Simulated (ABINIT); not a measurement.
## MgTe (P6_3mc): ε∞ along x against volume

The cell of MgTe (P6_3mc) is scaled evenly and the response computed anew at each volume, on one mesh. The atoms keep their fractional positions. x, y and z are the Cartesian axes of the input cell.

Symmetry: P6_3mc, No. 186, hexagonal system. Conventional cell: a = 4.520 Å, b = 4.520 Å, c = 7.330 Å, α = 90.00°, β = 90.00°, γ = 120.00°. Te on site b is surrounded by 4 Mg at 2.74 to 2.82 Å. Mg on site b has 4 Te at 2.74 to 2.82 Å as nearest neighbours.

Method: ABINIT 10.8.3, PBE, independent particles, k-mesh 9×9×5, Lorentzian half width 0.04 eV.

Launch of the response step: `optic optic.abi`. The series took 78.3 min in all, its band step included, on 4 threads of AMD EPYC (Zen 3), with other jobs on the host.

| V/V₀ | V (Å³, primitive cell) | ε∞ along x |
| --- | --- | --- |
| 0.94 | 121.91 | 5.9751 |
| 0.97 | 125.80 | ? |
| 1.00 | 129.69 | 5.9339 |
| 1.03 | 133.58 | 5.9251 |
| 1.06 | 137.47 | 5.9235 |

For small changes the quantity should be close to linear in ln V.

Working, on the rows shown:

| x = ln(V/V₀) | y = ε∞ along x |
| --- | --- |
| -0.0618754 | 5.9751 |
| 0 | 5.9339 |
| 0.0295588 | 5.9251 |
| 0.0582689 | 5.9235 |

Means: x̄ = 0.0064881, ȳ = 5.9394. Σ(x − x̄)(y − ȳ) = -0.003558, Σ(x − x̄)² = 0.007929. Slope = -0.003558 / 0.007929 = -0.4487; intercept = ȳ − slope · x̄ = 5.9423. The line misses the rows shown by at most 0.0084.

Problem. What does the fit predict for the withheld row, and how well does it do?

Solution. At x = -0.030459 the line gives y = 5.956. The run gave 5.9512, so the interpolation is off by 0.0048, 9 % of the range in the table. The law describes these rows poorly: it misses even the rows shown by over a tenth of the range.

Between the rows on either side of x = 0 the slope is (5.9251 − 5.9512) / (0.029559 − (-0.030459)) = -0.4349. So d ln ε∞/d ln V = -0.07 at V₀: ε∞ hardly changes under slight compression. Excitons are left out and so are local fields; PBE gaps are as a rule too small. The values come from a sum over the points of one k-mesh and carry its error, which grows as the direct gap shrinks. Spin-orbit coupling is left out.
